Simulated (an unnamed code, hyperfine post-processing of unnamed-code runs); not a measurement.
# A contact shift by hand: 29Si in LiFeSi2O6

A spin-polarised calculation (DFT, PBEsol+U, plane-wave PAW, default files (PAW set soft_2), collinear spin, scalar-relativistic; the unnamed code) with all Fe moments parallel (S = 2.5 each) puts a spin density ρ↑ − ρ↓ of 0.3745 e/Å³, counted along the moments, at one Si nucleus (2 Fe through links of 139° (2)). Take g = 2, spin-only moments and Θ = 0 K (a pure Curie law); γ/2π of 29Si is -8.4655 MHz/T.

**Task.** Find the contact field, the hyperfine constant and the contact shift at 320 K and 250 K, supposing that the crystal is a paramagnet with these local moments at both.

1. A spin density ρ_s carries a moment density μB ρ_s, and the contact field is B_c = (2μ₀/3) μB ρ_s. For 1 e/Å³ that is 7.769 T, so B_c = 2.909 T.

2. With H = A S·I summed over the ions, A = γB_c/(2πS) = -8.4655 × 2.909 / 2.5 = -9.85 MHz.

3. In a field B0 the paramagnet reaches only a fraction of saturation, M/M_sat = g μB (S + 1) B0 / [3 k_B (T − Θ)]. At 320 K this is 4.8979e-03 per tesla, or 3.45 % at 7.05 T.

4. The shift is that fraction of B_c over B0, so B0 drops out: δ = 2.909 × 4.8979e-03 × 10⁶ = 14200 ppm at 320 K.

5. At 250 K it scales by (320 − Θ)/(250 − Θ) = 1.280, to 18200 ppm.

6. The sign says that the spin at the nucleus is parallel to the Fe moments, as where half-filled orbitals delocalise onto the site. Over this level and the 1 other of the session's ladder with the same moment and an open gap (any hybrids aside), the field runs from 2.91 to 3.01 T. The flip reverses only 4 of the 6 nearest couplings; if all are alike and farther ones are small, Θ would be near -30 K, and at 320 K every shift would be 0.92 times the value at Θ = 0. Orbital and pseudocontact parts are not included.

Measured cost: 38 s on 4 threads of AMD EPYC 9R14 (Zen 4), shared host (unnamed code, SCF and fields at the nuclei, PBEsol+U, spin-polarised, LiFeSi2O6, 20 atoms, k-mesh 3×5×4, cutoff 420 eV).

[Hosts, paths, dates, database ids (printed as entryN), source tags and the programs' standing remarks are cut or masked in the printed files.]
